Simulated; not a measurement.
The compound is AgBr (Fm-3m).

The database entry behind the starting cell differs from later determinations by our own check (about 0.6 % short of the room-temperature cell), so it need not match the best structure at ambient conditions.

```cif
data_structure
_symmetry_space_group_name_H-M 'P 1'
_symmetry_Int_Tables_number 1
_cell_length_a 4.0590
_cell_length_b 4.0590
_cell_length_c 4.0590
_cell_angle_alpha 60.000
_cell_angle_beta 60.000
_cell_angle_gamma 60.000
_cell_volume 47.29
loop_
_atom_site_label
_atom_site_type_symbol
_atom_site_fract_x
_atom_site_fract_y
_atom_site_fract_z
_atom_site_occupancy
Ag1 Ag 0.00000 0.00000 0.00000 1
Br2 Br 0.50000 0.50000 0.50000 1
```

The cell and positions come from the Crystallography Open Database and are kept as given unless a step says otherwise. PAW set soft_2, made with PBE.

A constrained-RPA run (non-magnetic PBE; Ag d + anion p, bands v8 to v1, 6×6×6 mesh, medium accuracy) builds 8 functions on bands 5.3 eV wide, with 16.0 electrons in the window. The bare on-site interaction is 18.7 eV and the bare J 0.71 eV.

**Question.** Estimate U, U′ and J.

On the Ag d shell, U = 5.88 eV (31 % of the bare value), U′ = 4.78 eV, J = 0.55 eV.

The parent state is non-magnetic and the interaction static (zero frequency); U depends on the window and the orbitals, so it belongs to this model alone. A window that holds the anion p bands defines a model with explicit ligands; its U belongs to that model and is not the U of DFT+U.

The run (SCF and constrained RPA, PBE, AgBr, 2 atoms, k-mesh 12×12×12, cutoff 420 eV, screening k-mesh 6×6×6) took 8.7 min on 4 threads of Arm Neoverse V2, shared host.

[Paths, hosts, dates, memory and timing lines, banners, echoed tables and standing remarks are left out of the program output.]

[Logs are printed without paths, hosts, clocks, repeated set-up lines and the standing remarks that a program may print on its own settings, such as how far it seeks lower states.]

[Runs of the session that timed out or met a known fault of the program may be left out.]

[Hosts, paths, dates, database ids (printed as entryN), source tags and the programs' standing remarks are cut or masked in the printed files.]
